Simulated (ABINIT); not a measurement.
# CaF2 (Fluorite): G0W0 in ABINIT against the wavefunction cutoff in GW, part 2 of 2

Aim: move the wavefunction cutoff in GW of a G0W0 run on CaF2 (Fluorite) over a wide range.

ABINIT 10.8.3; PBE and many-body steps on it, plane waves. Known limits of the many-body steps: not at the basis limit; coarse k mesh.

So far. Step 2 (Screening, 4×4×4 mesh, 78 bands, screening to 163.3 eV): Local fields lower ε∞ by 8 %. On a Γ-centred mesh this coarse the value itself is usually too large, while a short band sum pulls it down. Step 5 (18 Ha): The gap on the mesh goes from 7.33 eV to 10.08 eV, a correction of +2.75 eV.

### Step 6. Screening, 4×4×4 mesh, 78 bands, screening to 163.3 eV

This step: RPA screening on PBE, plane waves, norm-conserving pseudopotentials.

run.abi

```
acell 3*1.0 Angstrom
rprim 
  0.000000000000 2.731000000000 2.731000000000
  2.731000000000 0.000000000000 2.731000000000
  2.731000000000 2.731000000000 -0.000000000000
ntypat 2
znucl 20 9
natom 3
typat 1 2 2
xred 
  0.000000000000 0.000000000000 0.000000000000
  0.250000000000 0.250000000000 0.250000000000
  0.750000000000 0.750000000000 0.750000000000
pp_dirpath "pseudos"
pseudos "Ca.upf, F.upf"
ecut 36
ngkpt 4 4 4
nshiftk 1
shiftk 0 0 0
kptopt 1
chksymbreak 0
istwfk *1
occopt 1
irdwfk 1
optdriver 3
nband 78
ecuteps 6
inclvkb 2
awtr 1
symchi 1
ecutwfn 27
indata_prefix "in"
outdata_prefix "out"
tmpdata_prefix "tmp"
```

Command:

```
$ OMP_NUM_THREADS=1 mpirun -n 8 abinit run.abi > log
```

The program printed:

```text
.Version 10.8.3 of ABINIT. v10.8.2 released Aug 2026.

 Symmetries : space group Fm -3 m (#225); Bravais cF (face-center cubic)
[... echo of the input left out ...]
== DATASET  1 ==================================================================
-   mpi_nproc: 8, omp_nthreads: 1 (-1 if OMP is not activated)

--- !DatasetInfo
iteration_state: {dtset: 1, }
dimensions: {natom: 3, nkpt: 8, mband: 78, nsppol: 1, nspinor: 1, nspden: 1, mpw: 1859, }
cutoff_energies: {ecut:  27.0, pawecutdg:  -1.0, }
[...]
--------------------------------------------------------------------------------
[... chi0 elements left out ...]
 For q-point:  0.000010 0.000020 0.000030
  dielectric constant =   2.1791
  dielectric constant without local fields =   2.3573

  Average fulfillment of the sum rule on Im[epsilon] for q-point    1 :     54.07  [%]
[... wings left out ...]
  q-point number  2        q = ( 0.250000, 0.000000, 0.000000) [r.l.u.]
--------------------------------------------------------------------------------
[... chi0 elements left out ...]
  Average fulfillment of the sum rule on Im[epsilon] for q-point    2 :     66.33  [%]

 [... 6 further q-points ...]
```

It took 6.2 s on 8 MPI ranks of Arm Neoverse V2, shared host; peak memory 0.93 GiB.

Numbers from this step:

```
ε∞ with local fields, on this mesh, along the program's q direction : 2.179
the same without local fields                                       : 2.357
plasma frequency                                                    : 28.50 eV
plane waves in the screening matrix                                 : 181
```

### Step 7. 27 Ha

This step: G0W0 on PBE, plane waves, norm-conserving pseudopotentials.

run.abi, as its differences from that of step 6:

```diff
@@ -24,8 +24,17 @@
 irdwfk 1
-optdriver 3
+optdriver 4
 nband 78
+gwcalctyp 0
+ecutsigx 27
+symsigma 1
+nkptgw 2
+kptgw 
+  0.5000000000 0.5000000000 0.0000000000
+  0.0000000000 0.0000000000 0.0000000000
+bdgw 
+  10 14
+  10 15
 ecuteps 6
-inclvkb 2
-awtr 1
-symchi 1
+irdscr 1
+ppmodel 1
 ecutwfn 27
```

The program printed:

```text
.Version 10.8.3 of ABINIT. v10.8.2 released Aug 2026.

 Symmetries : space group Fm -3 m (#225); Bravais cF (face-center cubic)
[... echo of the input left out ...]
== DATASET  1 ==================================================================
-   mpi_nproc: 8, omp_nthreads: 1 (-1 if OMP is not activated)

--- !DatasetInfo
iteration_state: {dtset: 1, }
dimensions: {natom: 3, nkpt: 8, mband: 78, nsppol: 1, nspinor: 1, nspden: 1, mpw: 1859, }
cutoff_energies: {ecut:  27.0, pawecutdg:  -1.0, }
[...]
Band     E0 <VxcDFT>   SigX SigC(E0)      Z dSigC/dE  Sig(E)    E-E0       E
[...]
14  10.399 -14.765  -7.256  -3.676   0.876  -0.141 -11.406   3.358  13.758
       15  10.399 -14.765  -7.256  -3.676   0.876  -0.141 -11.406   3.358  13.758

== END DATASET(S) ==============================================================
================================================================================

 -outvars: echo values of variables after computation  --------
           etotal      0.0000000000E+00
            nband          78
             nkpt           8
          spgroup         225
 [... the other variables as echoed above ...]

 Calculation completed.
```

The job ended after 3.4 s (8 MPI ranks; peak memory 0.93 GiB).

Numbers from this step:

- G0W0 gap on the points computed: 10.20 eV
- starting gap on the mesh: 7.332 eV
- k of the valence top: 0.5, 0.5, 0
- k of the conduction bottom: 0, 0, 0
- least direct G0W0 gap on the computed points: 10.53 eV

Against the run before, the gap moves by +0.117 eV.

### Step 8. Screening, 4×4×4 mesh, 78 bands, screening to 163.3 eV

This step: RPA screening on PBE, plane waves, norm-conserving pseudopotentials.

run.abi, as its differences from that of step 7:

```diff
@@ -24,18 +24,8 @@
 irdwfk 1
-optdriver 4
+optdriver 3
 nband 78
-gwcalctyp 0
-ecutsigx 27
-symsigma 1
-nkptgw 2
-kptgw 
-  0.5000000000 0.5000000000 0.0000000000
-  0.0000000000 0.0000000000 0.0000000000
-bdgw 
-  10 14
-  10 15
 ecuteps 6
-irdscr 1
-ppmodel 1
-ecutwfn 27
+inclvkb 2
+awtr 1
+symchi 1
 indata_prefix "in"
```

The program printed:

```text
.Version 10.8.3 of ABINIT. v10.8.2 released Aug 2026.

 Symmetries : space group Fm -3 m (#225); Bravais cF (face-center cubic)
[... echo of the input left out ...]
== DATASET  1 ==================================================================
-   mpi_nproc: 8, omp_nthreads: 1 (-1 if OMP is not activated)

--- !DatasetInfo
iteration_state: {dtset: 1, }
dimensions: {natom: 3, nkpt: 8, mband: 78, nsppol: 1, nspinor: 1, nspden: 1, mpw: 2874, }
cutoff_energies: {ecut:  36.0, pawecutdg:  -1.0, }
[...]
--------------------------------------------------------------------------------
[... chi0 elements left out ...]
 For q-point:  0.000010 0.000020 0.000030
  dielectric constant =   2.1772
  dielectric constant without local fields =   2.3551

  Average fulfillment of the sum rule on Im[epsilon] for q-point    1 :     54.08  [%]
[... wings left out ...]
  q-point number  2        q = ( 0.250000, 0.000000, 0.000000) [r.l.u.]
--------------------------------------------------------------------------------
[... chi0 elements left out ...]
  Average fulfillment of the sum rule on Im[epsilon] for q-point    2 :     66.34  [%]

 [... 6 further q-points ...]
```

Run time: 8.1 s. Hardware: 8 MPI ranks; peak memory 1.1 GiB.

Numbers from this step:

* ε∞ with local fields, on this mesh, along the program's q direction: 2.177
* the same without local fields: 2.355
* plasma frequency: 28.50 eV
* plane waves in the screening matrix: 181

### Step 9. 36 Ha

This step: G0W0 on PBE, plane waves, norm-conserving pseudopotentials.

run.abi, as its differences from that of step 8:

```diff
@@ -24,8 +24,17 @@
 irdwfk 1
-optdriver 3
+optdriver 4
 nband 78
+gwcalctyp 0
+ecutsigx 36
+symsigma 1
+nkptgw 2
+kptgw 
+  0.5000000000 0.5000000000 0.0000000000
+  0.0000000000 0.0000000000 0.0000000000
+bdgw 
+  10 14
+  10 15
 ecuteps 6
-inclvkb 2
-awtr 1
-symchi 1
+irdscr 1
+ppmodel 1
 indata_prefix "in"
```

The program printed:

```text
.Version 10.8.3 of ABINIT. v10.8.2 released Aug 2026.

 Symmetries : space group Fm -3 m (#225); Bravais cF (face-center cubic)
[... echo of the input left out ...]
== DATASET  1 ==================================================================
-   mpi_nproc: 8, omp_nthreads: 1 (-1 if OMP is not activated)

--- !DatasetInfo
iteration_state: {dtset: 1, }
dimensions: {natom: 3, nkpt: 8, mband: 78, nsppol: 1, nspinor: 1, nspden: 1, mpw: 2874, }
cutoff_energies: {ecut:  36.0, pawecutdg:  -1.0, }
[...]
Band     E0 <VxcDFT>   SigX SigC(E0)      Z dSigC/dE  Sig(E)    E-E0       E
[...]
14  10.399 -14.763  -7.258  -3.676   0.876  -0.141 -11.408   3.355  13.755
       15  10.399 -14.763  -7.258  -3.676   0.876  -0.141 -11.408   3.355  13.755

== END DATASET(S) ==============================================================
================================================================================

 -outvars: echo values of variables after computation  --------
           etotal      0.0000000000E+00
            nband          78
             nkpt           8
          spgroup         225
 [... the other variables as echoed above ...]

 Calculation completed.
```

Run time: 3.7 s. Hardware: 8 MPI ranks; peak memory 1.1 GiB.

Numbers from this step:

| Item | Value |
| --- | --- |
| G0W0 gap on the points computed | 10.23 eV |
| starting gap on the mesh | 7.332 eV |
| k of the valence top | 0.5, 0.5, 0 |
| k of the conduction bottom | 0, 0, 0 |
| least direct G0W0 gap on the computed points | 10.55 eV |

Against the run before, the gap moves by +0.030 eV.

### Step 10. Side by side

Times are wall times on 8 MPI ranks of Arm Neoverse V2, shared host, good to a factor of about two. A run's time includes the screening step that it read.

```
    run   mesh  bands  screening cutoff (eV)  DFT gap (eV)  gap on the mesh (eV)  direct (eV)  ε∞ used   time
10.8 Ha  4×4×4     78                  163.3         7.332                 9.817       10.095     2.30  7.2 s
  18 Ha  4×4×4     78                  163.3         7.332                10.083       10.415     2.20  9.8 s
  27 Ha  4×4×4     78                  163.3         7.332                10.200       10.527     2.18  9.6 s
  36 Ha  4×4×4     78                  163.3         7.332                10.230       10.555     2.18   12 s
```

### Step 11. Outcome

| Quantity | Value |
| --- | --- |
| 10.8 Ha | 9.817 eV |
| 18 Ha | 10.083 eV |
| 27 Ha | 10.200 eV |
| 36 Ha | 10.230 eV |
| known limits | not at the basis limit; coarse k mesh |

The setting moved: wavefunction cutoff in GW. From 10.8 Ha to 36 Ha the gap moves by +0.41 eV. The last step still moves it by +0.030 eV. Bands and screening cutoff are coupled, so a series along one setting does not show full convergence. The exchange cutoff follows the wavefunction cutoff here. Bands and cutoff are finite, so the gap is not at the basis limit. The miss can reach some tenths of an eV and take either sign; the mesh is an error of its own. In the G0W0 runs levels were corrected at 2 k points alone, so a gap called «on the mesh» is the least over those, and an edge elsewhere would be missed. The 4×4×4 mesh is coarse for this cell, which bears on the long-range parts of exchange and screening.

[Paths, hosts, dates, memory and timing lines, banners, echoed tables and standing remarks are left out of the program output.]

[Logs are printed without paths, hosts, clocks, repeated set-up lines and the standing remarks that a program may print on its own settings, such as how far it seeks lower states.]

[Runs of the session that timed out or met a known fault of the program may be left out.]

[Hosts, paths, dates, database ids (printed as entryN), source tags and the programs' standing remarks are cut or masked in the printed files.]

[G0W0 gaps are taken among the corrected bands and points alone; a level outside them can change the order at an edge.]

[Where the unnamed code stands beside ABINIT at settings called matched, ABINIT's density can come from a denser mesh and the files from another edition; pairs whose starting gaps differed by over 0.03 eV were left out, so agreement reads better than it is.]
